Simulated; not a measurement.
# GeAs (P-1): a many-body input that goes wrong, and its mend

Aim: the G0W0 gap of GeAs (P-1). The first input has a fault.

Main program and level: unnamed code; G0W0 on LDA, plane waves, PAW.

**1. The structure**

The cell holds 12 atoms: 6 Ge and 6 As. Its edges and angles: a = 3.810 Å, b = 7.669 Å, c = 9.322 Å, α = 81.7°, β = 90.0°, γ = 75.6°.

The structure was relaxed with LDA. The runs that relaxed it are not among those shown. The default PAW set here is soft_2. Its files were made with PBE.

**2. First try**

Input file input.yaml:

```yaml
crystal:
  lattice:
    - [3.809960537, 0.001389526, -0.0012181437]
    - [1.9021475307, 7.4185883367, -0.3943153868]
    - [0.0023216536, 1.8711395419, 9.1323759766]
  atoms:
    - { symbol: Ge, position: [0.2510184794, 0.4978583377, 0.2149353356] }
    - { symbol: Ge, position: [0.7489815206, 0.5021416623, 0.7850646644] }
    - { symbol: Ge, position: [0.3758913918, 0.2482705518, 0.0734264158] }
    - { symbol: Ge, position: [0.6241086082, 0.7517294482, 0.9265735842] }
    - { symbol: Ge, position: [0.9307196347, 0.1385984007, 0.4108530784] }
    - { symbol: Ge, position: [0.0692803653, 0.8614015993, 0.5891469216] }
    - { symbol: As, position: [0.6460427981, 0.7077281778, 0.191331586] }
    - { symbol: As, position: [0.3539572019, 0.2922718222, 0.808668414] }
    - { symbol: As, position: [0.972992444, 0.0541104297, 0.1624129269] }
    - { symbol: As, position: [0.027007556, 0.9458895703, 0.8375870731] }
    - { symbol: As, position: [0.3346671312, 0.3307145391, 0.460748272] }
    - { symbol: As, position: [0.6653328688, 0.6692854609, 0.539251728] }
kpoints:
  mp_grid: { grid: [4, 4, 2] }
hamiltonian:
  xc: lda
scf:
  occupations: { method: fixed }
gw:
  n_empty_bands: 4
  ecut_chi: 60
  qp_bands: [v1, c9]
  qp_kpoints: band_edges
  screening: { model: contour_deformation }
```

The run is started by

```
> dft run input.yaml --threads 3 --pin off --max-ram 92160MiB --backend cpu --events-out ev --progress --plain --runs-dir out
```

Numbers of over 12 decimals in the logs are rounded to 6 here.

What it wrote:

```text
Error: invalid value for `gw.qp_bands`: [v1, c9] must end among the 91 bands that are solved (gw.n_empty_bands), of which c4 is the highest
```

Elapsed: 0.14 s, on 3 threads of AMD EPYC 7R13 (Zen 3), shared host; peak memory 0.11 GiB.

**What went wrong?**

The input was rejected at the start.

The program's message: “Error: invalid value for `gw.qp_bands`: [v1, c9] must end among the 91 bands that are solved (gw.n_empty_bands), of which c4 is the highest”

The fault: window above the summed bands. Levels can be corrected only among the bands that are solved.

**3. A better input**

Now the one-shot GW correction: screening in the RPA, then the self-energy of the levels asked for.

input.yaml, as its differences from that of step 2:

```diff
@@ -25,5 +25,5 @@
 gw:
-  n_empty_bands: 4
-  ecut_chi: 60
-  qp_bands: [v1, c9]
+  n_empty_bands: 144
+  ecut_chi: 39
+  qp_bands: [v4, c4]
   qp_kpoints: band_edges
```

The run is started by

```
> dft run input.yaml --threads 3 --pin off --max-ram 92160MiB --backend cuda --events-out ev --progress --plain --runs-dir out --devices 1 --max-vram 13GiB
```

What it wrote:

```text
GPUs: using 1 of 1 available (devices: 1).
[...]
device memory: the entry about to start is reckoned to put 4.7 GiB on a device that reports 59.6 GiB free (of which the cap on the GPU budget leaves the run 13.0 GiB)
GPU FFT provider: cuFFT
GPU libraries: cuBLAS 13.8.2, cuFFT 12.4.0, cuSOLVER 12.3.4
Crystal: 12 atoms, lattice volume = 260.905 Å³
Basis set: ecut = 420 eV, 5125 PW (Γ)
Bands: 105, of which v1, the nominal top of the filled ones, is band 87 counted from 1 (86 counted from 0)
Symmetry: 2 space group operations
[...]
k-points: 20 of 32
[...]
GPU buffer pool allocated for 93312 grid points (all kernels)
GPU transforms: local potential and band sums: pruned to the plane-wave sphere, on 25×54×64
[...]
SCF iter   1: F=—  HF=-53936.522370 eV  |F-HF|=—  |Δ(HF+E_count)|=         —  Δρ=5.01e-3  dr2=3.82e-2  ethr=1.77e-3  ⟨swp⟩=5.0  Hψ=6326  notcnv=0  defer=311
[...]
1    84      7.9786   -16.3563     1.9357   -14.8684  0.7192     8.4082     8.4264  root
     1    85      8.0580   -15.3700     1.6250   -14.1847  0.7192     8.4806     8.4978  root
     1    86      8.3207   -16.3447     1.7728   -15.0492  0.7252     8.7788     8.7980  root
     1    87      8.4075   -15.5306     1.2556   -14.8216  0.7297     8.9320     8.9541  root
     1    88     10.1097    -9.1601    -3.2052   -13.1379  0.7354    10.8351    10.8824  root
     1    89     10.2814    -9.2961    -3.1856   -13.2677  0.7314    11.0185    11.0674  root
     1    90     10.3700    -9.4537    -3.3063   -13.5893  0.7364    11.1525    11.1995  root
     1    91     10.9090    -9.2525    -3.5365   -13.6371  0.7254    11.6990    11.7571  root
[...]
19    88      9.7695    -9.8092    -3.0216   -13.6730  0.7411    10.5619    10.6117  root
    19    89     10.0793   -10.4169    -3.0072   -14.3488  0.7340    10.9531    11.0040  root
    19    90     10.1101    -9.6244    -3.0822   -13.5158  0.7360    10.8675    10.9193  root
    19    91     11.0919    -8.2135    -3.5685   -12.4516  0.7326    11.7138    11.7614  root
[key lines of the parts left out:]
SCF converged after 7 iterations
Free energy (F): -53936.500662 eV
Fermi energy:    9.355550 eV
```

It took 37 s on 1 × NVIDIA H100 80GB HBM3 (shared by 6 runs) with 3 threads; peak memory 1.6 GiB; 51 s of CPU time.

In the SCF lines HF is the Harris–Foulkes energy and dr2 the Hartree energy of the density residual, in eV; the loop may stop once dr2 is under the threshold and the program's other checks hold. Hψ counts applications of the Hamiltonian.

This step gave:

| Property | Result |
| --- | --- |
| bands summed | 231 |
| RPA ε∞ on this mesh (eigenvalues) | 25.13, 25.97, 235.6 |
| plane waves in the screening matrix | 139 |
| q-points in the mesh | 32 |
| G0W0 gap on the mesh | 0.3949 eV |
| k of the valence top | 0, -0.5, -0.5 |
| k of the conduction bottom | 0, -0.5, -0.5 |
| starting gap on the mesh | 0.1653 eV |
| Z at the valence top | 0.7353 |
| Z at the conduction bottom | 0.7407 |
| least direct G0W0 gap on the computed points | 0.3949 eV |

The gap on the mesh goes from 0.17 eV to 0.39 eV, a correction of +0.23 eV. Between the two edge states, bare exchange in place of the xc potential would open the gap by 3.27 eV, and correlation takes back 3.04 eV.

**4. Summary of results**

- first try: refused after 0.14 s
- better run: G0W0 gap on the mesh 0.39 eV (4×4×2 mesh, 144 empty bands, screening to 39 eV)

What this shows: The second run differs in: empty bands, screening cutoff (eV) and levels asked. Bands and cutoff are finite, so the gap is not at the basis limit. The miss can reach some tenths of an eV and take either sign; the mesh is an error of its own. Mesh or cutoff lie under what a gap needs, so these runs test behaviour and cost; their gaps are not to be quoted. The 4×4×2 mesh is coarse for this cell (its supercell is 15 Å along the shortest edge). The RPA ε∞ on it, from the LDA start, is 25.13, 25.97 and 235.58; such meshes misread the long-range screening, most where the gap is narrow. On this mesh the RPA ε∞ passes 90, more than nearly any semiconductor shows; a coarse mesh does this where one point with a narrow direct gap carries much weight. The screening is then too strong, and the G0W0 gap should not be taken as the material's. The many-body steps are scalar-relativistic: spin-orbit coupling is not in them.

[Paths, hosts, dates, memory and timing lines, banners, echoed tables and standing remarks are left out of the program output.]

[Logs are printed without paths, hosts, clocks, repeated set-up lines and the standing remarks that a program may print on its own settings, such as how far it seeks lower states.]

[Runs of the session that timed out or met a known fault of the program may be left out.]

[Cells called generated may have been cut or substituted from an entry of the Crystallography Open Database or the Materials Project.]

[Hosts, paths, dates, database ids (printed as entryN), source tags and the programs' standing remarks are cut or masked in the printed files.]
